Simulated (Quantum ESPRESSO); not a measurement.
# Band extrema and thermoelectric coefficients of AgI (Iodargyrite), part 3 of 4

Aim: where do the bands of AgI (Iodargyrite) have their extrema, how heavy are electrons and holes, and what Seebeck coefficient follows?

Quantum ESPRESSO 7.5; DFT PBEsol, scalar-relativistic, plane waves, PseudoDojo norm-conserving pseudopotentials.

So far, gap on the ground-state mesh (eV): step 2 (a first look on a coarse mesh) 1.24.

The database entry behind the starting cell is an old determination (1935), so it need not match the best structure at ambient conditions.

### 4. Band mesh and path

A mesh of 18×18×8 points at fixed density shows where the extrema lie and feeds the interpolation.

nscf.in reads:

```
&control
  verbosity = 'high'
   calculation = 'nscf'
   prefix = 'x'
   outdir = './tmp'
   pseudo_dir = './pseudo'
/
&system
  nbnd = 36
   ibrav = 0
   nat = 4
   ntyp = 2
   ecutwfc = 82.0
   occupations = 'fixed'
/
&electrons
  diago_full_acc = .true.
  diago_thr_init = 1.0d-9
   conv_thr = 1.0d-12
   mixing_beta = 0.7
   electron_maxstep = 100
/
ATOMIC_SPECIES
 Ag    107.8682  Ag.upf
 I     126.9045  I.upf
CELL_PARAMETERS angstrom
     4.590000000    0.000000000    0.000000000
    -2.295000000    3.975057000    0.000000000
     0.000000000    0.000000000    7.520000000
ATOMIC_POSITIONS crystal
 Ag     0.666667000   0.333333000   0.630000000
 Ag     0.333333000   0.666667000   0.130000000
 I      0.666667000   0.333333000   0.000000000
 I      0.333333000   0.666667000   0.500000000
K_POINTS automatic
 18 18 8 0 0 0
```

Started as:

```bash
OMP_NUM_THREADS=1 mpirun -n 4 pw.x -nk 4 -in nscf.in > nscf.out
```

Output:

```text
[banner, memory and clock lines left out]
Program PWSCF v.7.5

     Atomic positions and unit cell read from directory:
     ./tmp/x.save/

     Message from routine setup:
     using ibrav=0 with symmetry is DISCOURAGED, use correct ibrav instead

     G-vector sticks info

     bravais-lattice index     =            0
     lattice parameter (alat)  =       8.6738  a.u.
     unit-cell volume          =     925.9137 (a.u.)^3
     number of atoms/cell      =            4
     number of atomic types    =            2
     number of electrons       =        52.00
     number of Kohn-Sham states=           36
     kinetic-energy cutoff     =      82.0000  Ry
     charge density cutoff     =     328.0000  Ry
     Exchange-correlation= PBESOL
                           (   1   4  10   8   0   0   0)

     celldm(1)=   8.673843  celldm(2)=   0.000000  celldm(3)=   0.000000
     celldm(4)=   0.000000  celldm(5)=   0.000000  celldm(6)=   0.000000

     crystal axes: (cart. coord. in units of alat)
               a(1) = (   1.000000   0.000000   0.000000 )
               a(2) = (  -0.500000   0.866025   0.000000 )
               a(3) = (   0.000000   0.000000   1.638344 )

     reciprocal axes: (cart. coord. in units 2 pi/alat)
               b(1) = (  1.000000  0.577350 -0.000000 )
               b(2) = (  0.000000  1.154700  0.000000 )
               b(3) = (  0.000000 -0.000000  0.610372 )

     PseudoPot. # 1 for Ag read from file:
     ./pseudo/Ag.upf
     Pseudo is Norm-conserving + core correction, Zval = 19.0
     Using radial grid of 1538 points,  6 beta functions with:
                l(1) =   0
                l(2) =   0
                l(3) =   1
                l(4) =   1
                l(5) =   2
                l(6) =   2

     PseudoPot. # 2 for I  read from file:
     ./pseudo/I.upf
     Pseudo is Norm-conserving + core correction, Zval =  7.0
     Using radial grid of 1182 points,  6 beta functions with:
                l(1) =   0
                l(2) =   0
                l(3) =   1
                l(4) =   1
                l(5) =   2
                l(6) =   2

     atomic species   valence    mass     pseudopotential
     Ag               19.00   107.86820     Ag( 1.00)
     I                 7.00   126.90450     I ( 1.00)

     12 Sym. Ops. (no inversion) found ( 6 have fractional translation)

   Cartesian axes

     site n.     atom                  positions (alat units)
         1        Ag     tau(   1) = (   0.5000005   0.2886749   1.0321569  )
         2        Ag     tau(   2) = (  -0.0000005   0.5773506   0.2129847  )
         3        I      tau(   3) = (   0.5000005   0.2886749   0.0000000  )
         4        I      tau(   4) = (  -0.0000005   0.5773506   0.8191721  )

   Crystallographic axes

     site n.     atom                  positions (cryst. coord.)
         1        Ag     tau(   1) = (  0.6666670  0.3333330  0.6300000  )
         2        Ag     tau(   2) = (  0.3333330  0.6666670  0.1300000  )
         3        I      tau(   3) = (  0.6666670  0.3333330  0.0000000  )
         4        I      tau(   4) = (  0.3333330  0.6666670  0.5000000  )

     number of k points=   185
                       cart. coord. in units 2pi/alat
        k(    1) = (   0.0000000   0.0000000   0.0000000), wk =   0.0007716
        k(    2) = (   0.0000000   0.0000000   0.0762965), wk =   0.0015432
        k(    3) = (   0.0000000   0.0000000   0.1525931), wk =   0.0015432
        k(    4) = (   0.0000000   0.0000000   0.2288896), wk =   0.0015432
        k(    5) = (   0.0000000   0.0000000  -0.3051862), wk =   0.0007716
        k(    6) = (   0.0000000   0.0641500   0.0000000), wk =   0.0046296
        [...]

                       cryst. coord.
        k(    1) = (   0.0000000   0.0000000   0.0000000), wk =   0.0007716
        k(    2) = (   0.0000000   0.0000000   0.1250000), wk =   0.0015432
        k(    3) = (   0.0000000   0.0000000   0.2500000), wk =   0.0015432
        k(    4) = (   0.0000000   0.0000000   0.3750000), wk =   0.0015432
        k(    5) = (   0.0000000   0.0000000  -0.5000000), wk =   0.0007716
        k(    6) = (   0.0000000   0.0555556   0.0000000), wk =   0.0046296
        [...]

     Dense  grid:    92775 G-vectors     FFT dimensions: (  50,  50,  90)

     Dynamical RAM for                 wfc:       6.38 MB

     Dynamical RAM for     wfc (w. buffer):       6.38 MB

     Dynamical RAM for           str. fact:       2.83 MB

     Dynamical RAM for           local pot:       0.00 MB

     Dynamical RAM for          nlocal pot:      12.76 MB

     Dynamical RAM for                qrad:       2.91 MB

     Dynamical RAM for          rho,v,vnew:       9.40 MB

     Dynamical RAM for           G-vectors:       6.02 MB

     Dynamical RAM for          h,s,v(r/c):       0.24 MB

     Dynamical RAM for          <psi|beta>:       0.04 MB

     Dynamical RAM for                 psi:      12.76 MB

     Dynamical RAM for                hpsi:      12.76 MB

     Dynamical RAM for      wfcinit/wfcrot:      12.79 MB

     The potential is recalculated from file :
     ./tmp/x.save/charge-density

     Starting wfcs are   28 randomized atomic wfcs +    8 random wfcs

     Band Structure Calculation
     Davidson diagonalization with overlap

     Computing kpt #:     1  of    47 on this pool

     Computing kpt #:     2  of    47 on this pool

     Computing kpt #:     3  of    47 on this pool

     Computing kpt #:     4  of    47 on this pool

     Computing kpt #:     5  of    47 on this pool

     Computing kpt #:     6  of    47 on this pool

     Computing kpt #:     7  of    47 on this pool

     Computing kpt #:     8  of    47 on this pool

     Computing kpt #:     9  of    47 on this pool

     Computing kpt #:    10  of    47 on this pool

     Computing kpt #:    11  of    47 on this pool

     Computing kpt #:    12  of    47 on this pool

     Computing kpt #:    13  of    47 on this pool

     Computing kpt #:    14  of    47 on this pool

     Computing kpt #:    15  of    47 on this pool

     Computing kpt #:    16  of    47 on this pool

[...]
Computing kpt #:    40  of    47 on this pool

     Computing kpt #:    41  of    47 on this pool

     Computing kpt #:    42  of    47 on this pool

     Computing kpt #:    43  of    47 on this pool

     Computing kpt #:    44  of    47 on this pool

     Computing kpt #:    45  of    47 on this pool

     Computing kpt #:    46  of    47 on this pool

     Computing kpt #:    47  of    47 on this pool

     ethr =  1.00E-09,  avg # of iterations = 26.5

     End of band structure calculation

          k = 0.0000 0.0000 0.0000 ( 11597 PWs)   bands (ev):

   -85.0213 -85.0213 -48.5621 -48.5617 -48.5551 -48.5551 -48.5551 -48.5551
    -7.3748  -7.0784   1.2305   1.2566   1.3086   1.3086   1.4702   1.4702
     2.3736   2.3736   2.4661   2.4661   2.5469   4.7225   4.7225   5.4379
     5.4747   5.4747   6.7117   8.0632  11.1955  11.1955  11.3247  12.1267
    12.1268  12.7079  14.1361  14.1362

          k = 0.0000 0.0000 0.0763 ( 11627 PWs)   bands (ev):

   -85.0213 -85.0213 -48.5620 -48.5617 -48.5551 -48.5551 -48.5551 -48.5551
    -7.3641  -7.0902   1.2194   1.2302   1.3131   1.3132   1.4621   1.4621
     2.3783   2.3783   2.4641   2.4641   2.6502   4.7494   4.7494   5.2083
     5.4440   5.4441   6.9492   8.0759  11.2031  11.2117  11.2117  12.0610
    12.0611  12.5158  14.2301  14.2406

          k = 0.0000 0.0000 0.1526 ( 11621 PWs)   bands (ev):

   -85.0213 -85.0213 -48.5620 -48.5617 -48.5551 -48.5551 -48.5551 -48.5551
    -7.3332  -7.1237   1.1790   1.1911   1.3267   1.3268   1.4401   1.4401
     2.3913   2.3913   2.4577   2.4577   2.9253   4.7539   4.8267   4.8268
     5.3578   5.3578   7.4017   8.1060  10.9733  11.2649  11.2649  11.8969
    11.8970  12.0462  14.2869  14.5429

          k = 0.0000 0.0000 0.2289 ( 11657 PWs)   bands (ev):

   -85.0213 -85.0213 -48.5619 -48.5618 -48.5551 -48.5551 -48.5551 -48.5551
    -7.2864  -7.1730   1.1429   1.1582   1.3488   1.3488   1.4098   1.4098
     2.4095   2.4095   2.4458   2.4458   3.3126   4.2566   4.9443   4.9443
     5.2313   5.2314   7.8134   8.1225  10.8709  11.3636  11.3636  11.4950
    11.6973  11.6973  14.4597  15.0147

     [... levels at further points cut ...]
          k = 0.3333 0.5774-0.3052 ( 11622 PWs)   bands (ev):

   -85.0213 -85.0213 -48.5619 -48.5618 -48.5554 -48.5553 -48.5553 -48.5552
    -7.0085  -7.0085   1.2180   1.2180   1.4328   1.4328   1.7066   1.7066
     2.3784   2.3785   2.6052   2.6052   2.7296   2.7296   3.5597   3.5597
     4.3398   4.3398   9.3239   9.3240  11.0382  11.0383  11.3448  11.3448
    13.6092  13.6092  13.8887  13.8887

     highest occupied, lowest unoccupied level (ev):     5.4747    6.7117

     XML data file, pseudopotentials, collected wavefunctions
```

Run time: 84 s. Hardware: 4 MPI ranks of Intel Xeon 6975P-C (Granite Rapids), shared host; peak memory 0.12 GiB.

Numbers from this step:

```yaml
gap_on_the_band_mesh: 1.237 eV
```

### 5. Curvature at the band edges

Central differences along 13 directions give the curvature at each extremum. Two step lengths are used, which the caption names.

bands.in, as its differences from nscf.in of step 4:

```diff
@@ -2,3 +2,3 @@
   verbosity = 'high'
-   calculation = 'nscf'
+   calculation = 'bands'
    prefix = 'x'
@@ -34,3 +34,12 @@
  I      0.333333000   0.666667000   0.500000000
-K_POINTS automatic
- 18 18 8 0 0 0
+K_POINTS crystal
+ 106
+   0.000000000  0.000000000  0.000000000 1
+   0.005844170 -0.002922085  0.000000000 1
+   0.000000000  0.005061200  0.000000000 1
+   0.000000000  0.000000000  0.009574761 1
+   0.004132452  0.001512583  0.000000000 1
+   0.004132452 -0.005645035  0.000000000 1
+   0.004132452 -0.002066226  0.006770379 1
+   0.004132452 -0.002066226 -0.006770379 1
+      [... 98 more points cut here ...]
```

Started as:

```bash
OMP_NUM_THREADS=1 mpirun -n 4 pw.x -nk 4 -in bands.in > bands.out
```

Output:

```text
[banner, memory and clock lines left out]
Program PWSCF v.7.5

     Atomic positions and unit cell read from directory:
     ./tmp/x.save/

     Message from routine setup:
     using ibrav=0 with symmetry is DISCOURAGED, use correct ibrav instead

     G-vector sticks info

     bravais-lattice index     =            0
     lattice parameter (alat)  =       8.6738  a.u.
     unit-cell volume          =     925.9137 (a.u.)^3
     number of atoms/cell      =            4
     number of atomic types    =            2
     number of electrons       =        52.00
     number of Kohn-Sham states=           36
     kinetic-energy cutoff     =      82.0000  Ry
     charge density cutoff     =     328.0000  Ry
     Exchange-correlation= PBESOL
                           (   1   4  10   8   0   0   0)

     celldm(1)=   8.673843  celldm(2)=   0.000000  celldm(3)=   0.000000
     celldm(4)=   0.000000  celldm(5)=   0.000000  celldm(6)=   0.000000

     crystal axes: (cart. coord. in units of alat)
               a(1) = (   1.000000   0.000000   0.000000 )
               a(2) = (  -0.500000   0.866025   0.000000 )
               a(3) = (   0.000000   0.000000   1.638344 )

     reciprocal axes: (cart. coord. in units 2 pi/alat)
               b(1) = (  1.000000  0.577350 -0.000000 )
               b(2) = (  0.000000  1.154700  0.000000 )
               b(3) = (  0.000000 -0.000000  0.610372 )

     PseudoPot. # 1 for Ag read from file:
     ./pseudo/Ag.upf
     Pseudo is Norm-conserving + core correction, Zval = 19.0
     Using radial grid of 1538 points,  6 beta functions with:
                l(1) =   0
                l(2) =   0
                l(3) =   1
                l(4) =   1
                l(5) =   2
                l(6) =   2

     PseudoPot. # 2 for I  read from file:
     ./pseudo/I.upf
     Pseudo is Norm-conserving + core correction, Zval =  7.0
     Using radial grid of 1182 points,  6 beta functions with:
                l(1) =   0
                l(2) =   0
                l(3) =   1
                l(4) =   1
                l(5) =   2
                l(6) =   2

     atomic species   valence    mass     pseudopotential
     Ag               19.00   107.86820     Ag( 1.00)
     I                 7.00   126.90450     I ( 1.00)

     12 Sym. Ops. (no inversion) found ( 6 have fractional translation)

   Cartesian axes

     site n.     atom                  positions (alat units)
         1        Ag     tau(   1) = (   0.5000005   0.2886749   1.0321569  )
         2        Ag     tau(   2) = (  -0.0000005   0.5773506   0.2129847  )
         3        I      tau(   3) = (   0.5000005   0.2886749   0.0000000  )
         4        I      tau(   4) = (  -0.0000005   0.5773506   0.8191721  )

   Crystallographic axes

     site n.     atom                  positions (cryst. coord.)
         1        Ag     tau(   1) = (  0.6666670  0.3333330  0.6300000  )
         2        Ag     tau(   2) = (  0.3333330  0.6666670  0.1300000  )
         3        I      tau(   3) = (  0.6666670  0.3333330  0.0000000  )
         4        I      tau(   4) = (  0.3333330  0.6666670  0.5000000  )

     number of k points=   106
                       cart. coord. in units 2pi/alat
        k(    1) = (   0.0000000   0.0000000   0.0000000), wk =   0.0188679
        k(    2) = (   0.0058442  -0.0000000   0.0000000), wk =   0.0188679
        k(    3) = (   0.0000000   0.0058442   0.0000000), wk =   0.0188679
        k(    4) = (   0.0000000   0.0000000   0.0058442), wk =   0.0188679
        k(    5) = (   0.0041325   0.0041325   0.0000000), wk =   0.0188679
        k(    6) = (   0.0041325  -0.0041325   0.0000000), wk =   0.0188679
        [...]

                       cryst. coord.
        k(    1) = (   0.0000000   0.0000000   0.0000000), wk =   0.0188679
        k(    2) = (   0.0058442  -0.0029221   0.0000000), wk =   0.0188679
        k(    3) = (   0.0000000   0.0050612   0.0000000), wk =   0.0188679
        k(    4) = (   0.0000000   0.0000000   0.0095748), wk =   0.0188679
        k(    5) = (   0.0041325   0.0015126   0.0000000), wk =   0.0188679
        k(    6) = (   0.0041325  -0.0056450   0.0000000), wk =   0.0188679
        [...]

     Dense  grid:    92775 G-vectors     FFT dimensions: (  50,  50,  90)

     Dynamical RAM for                 wfc:       6.38 MB

     Dynamical RAM for     wfc (w. buffer):       6.38 MB

     Dynamical RAM for           str. fact:       2.83 MB

     Dynamical RAM for           local pot:       0.00 MB

     Dynamical RAM for          nlocal pot:      12.76 MB

     Dynamical RAM for                qrad:       2.91 MB

     Dynamical RAM for          rho,v,vnew:       9.40 MB

     Dynamical RAM for           G-vectors:       6.02 MB

     Dynamical RAM for          h,s,v(r/c):       0.24 MB

     Dynamical RAM for          <psi|beta>:       0.04 MB

     Dynamical RAM for                 psi:      12.76 MB

     Dynamical RAM for                hpsi:      12.76 MB

     Dynamical RAM for      wfcinit/wfcrot:      12.79 MB

     The potential is recalculated from file :
     ./tmp/x.save/charge-density

     Starting wfcs are   28 randomized atomic wfcs +    8 random wfcs

     Band Structure Calculation
     Davidson diagonalization with overlap

     Computing kpt #:     1  of    27 on this pool

     Computing kpt #:     2  of    27 on this pool

     Computing kpt #:     3  of    27 on this pool

     Computing kpt #:     4  of    27 on this pool

     Computing kpt #:     5  of    27 on this pool

     Computing kpt #:     6  of    27 on this pool

     Computing kpt #:     7  of    27 on this pool

     Computing kpt #:     8  of    27 on this pool

     Computing kpt #:     9  of    27 on this pool

     Computing kpt #:    10  of    27 on this pool

     Computing kpt #:    11  of    27 on this pool

     Computing kpt #:    12  of    27 on this pool

     Computing kpt #:    13  of    27 on this pool

     Computing kpt #:    14  of    27 on this pool

     Computing kpt #:    15  of    27 on this pool

     Computing kpt #:    16  of    27 on this pool

[...]
Computing kpt #:    20  of    27 on this pool

     Computing kpt #:    21  of    27 on this pool

     Computing kpt #:    22  of    27 on this pool

     Computing kpt #:    23  of    27 on this pool

     Computing kpt #:    24  of    27 on this pool

     Computing kpt #:    25  of    27 on this pool

     Computing kpt #:    26  of    27 on this pool

     Computing kpt #:    27  of    27 on this pool

     ethr =  1.00E-09,  avg # of iterations = 32.4

     End of band structure calculation

          k = 0.0000 0.0000 0.0000 ( 11597 PWs)   bands (ev):

   -85.0213 -85.0213 -48.5621 -48.5617 -48.5551 -48.5551 -48.5551 -48.5551
    -7.3748  -7.0784   1.2305   1.2566   1.3086   1.3086   1.4702   1.4702
     2.3736   2.3736   2.4661   2.4661   2.5469   4.7225   4.7225   5.4379
     5.4747   5.4747   6.7117   8.0632  11.1955  11.1955  11.3247  12.1267
    12.1268  12.7079  14.1361  14.1362

          k = 0.0058-0.0000 0.0000 ( 11605 PWs)   bands (ev):

   -85.0213 -85.0213 -48.5621 -48.5617 -48.5551 -48.5551 -48.5551 -48.5551
    -7.3748  -7.0783   1.2306   1.2567   1.3085   1.3086   1.4702   1.4702
     2.3735   2.3735   2.4660   2.4661   2.5470   4.7217   4.7222   5.4378
     5.4733   5.4746   6.7132   8.0641  11.1942  11.1958  11.3254  12.1261
    12.1273  12.7075  14.1307  14.1356

          k = 0.0000 0.0058 0.0000 ( 11601 PWs)   bands (ev):

   -85.0213 -85.0213 -48.5621 -48.5617 -48.5551 -48.5551 -48.5551 -48.5551
    -7.3748  -7.0783   1.2306   1.2567   1.3085   1.3086   1.4701   1.4703
     2.3735   2.3735   2.4660   2.4661   2.5470   4.7217   4.7222   5.4378
     5.4733   5.4746   6.7132   8.0641  11.1942  11.1958  11.3254  12.1261
    12.1273  12.7075  14.1307  14.1356

          k = 0.0000 0.0000 0.0058 ( 11597 PWs)   bands (ev):

   -85.0213 -85.0213 -48.5621 -48.5617 -48.5551 -48.5551 -48.5551 -48.5551
    -7.3748  -7.0784   1.2304   1.2564   1.3086   1.3086   1.4701   1.4702
     2.3736   2.3736   2.4661   2.4661   2.5476   4.7227   4.7227   5.4363
     5.4745   5.4745   6.7134   8.0633  11.1956  11.1956  11.3239  12.1263
    12.1264  12.7067  14.1367  14.1368

     [... levels at further points cut ...]
          k = 0.0127-0.0127-0.0127 ( 11604 PWs)   bands (ev):

   -85.0213 -85.0213 -48.5620 -48.5617 -48.5551 -48.5551 -48.5551 -48.5551
    -7.3740  -7.0784   1.2306   1.2567   1.3082   1.3091   1.4698   1.4705
     2.3734   2.3736   2.4655   2.4661   2.5506   4.7158   4.7206   5.4272
     5.4626   5.4724   6.7333   8.0721  11.1844  11.1990  11.3270  12.1184
    12.1298  12.6980  14.0972  14.1337

     XML data file, pseudopotentials, collected wavefunctions
```

Elapsed: 50 s, on 4 MPI ranks; peak memory 0.12 GiB; 3.3 min of CPU time.

Numbers from this step:

```yaml
gap: 1.237 eV
least_direct_gap_at_the_extrema: 1.237 eV
```

Principal masses from central differences at 0.008 and 0.03 1/Å; none where several bands meet, where no mass tensor could be fitted or where the gap at the point is too small for a parabola; 0.04 and 0.08 1/Å away from Γ, extrapolated to zero step, since the plane-wave count jumps with k. Band extrema:

| band | point | k1 | k2 | k3 | valleys in the zone | degeneracy | E - E_VBM (eV) | direct gap there (eV) | m1 (m_e) | m2 (m_e) | m3 (m_e) | DOS mass of one valley (m_e) | conductivity mass (m_e) | non-parabolicity (1/eV) |
| --- | --- | --- | --- | --- | --- | --- | --- | --- | --- | --- | --- | --- | --- | --- |
| conduction | Γ | 0 | 0 | 0 | 1 | 1 | 1.237 | 1.237 | 0.146 | 0.162 | 0.162 | 0.157 | 0.156 | - |
| valence | Γ | 0 | 0 | 0 | 1 | 2 | 0 | 1.237 | - | - | - | - | - | - |

Cartesian directions of the cell. Directional masses, by row:

| band | point | branch from the edge | offset from the edge (eV) | m along 100 (m_e) | m along 010 (m_e) | m along 001 (m_e) | m along 110 (m_e) | m along 101 (m_e) | m along 011 (m_e) | m along 111 (m_e) |
| --- | --- | --- | --- | --- | --- | --- | --- | --- | --- | --- |
| conduction | Γ | 1 | 0 | 0.162 | 0.162 | 0.146 | 0.162 | 0.154 | 0.154 | 0.156 |
| valence | Γ | 1 | 0 | 1.52 | 1.53 | 1.34 | 1.52 | 1.42 | 1.42 | 1.45 |
| valence | Γ | 2 | 0 | 0.176 | 0.175 | 1.34 | 0.175 | 0.316 | 0.313 | 0.248 |
| valence | Γ | 3 | 0.0368 | 1.25 | 1.25 | 0.151 | 1.25 | 0.269 | 0.269 | 0.366 |

Band alignment, in eV, zero at the valence-band maximum:

|  | energy (eV) |
| --- | --- |
| conduction Γ | 1.24 |
| valence Γ | 0.00 |
| valence Γ | 0.00 |
| valence Γ | -0.04 |

The refined gap is 1.237 eV, within a few meV of the value on the ground-state mesh. Spin–orbit coupling is left out, and with these heavy atoms it can move the edges and change the masses.

(Continued in part 4 of 4.)

[Launcher and loader lines and one remark on files are left out of these logs.]

[Logs are printed without paths, hosts, clocks, repeated set-up lines and the standing remarks that a program may print on its own settings, such as how far it seeks lower states.]

[Hosts, paths, dates, database ids (printed as entryN), source tags and the programs' standing remarks are cut or masked in the printed files.]
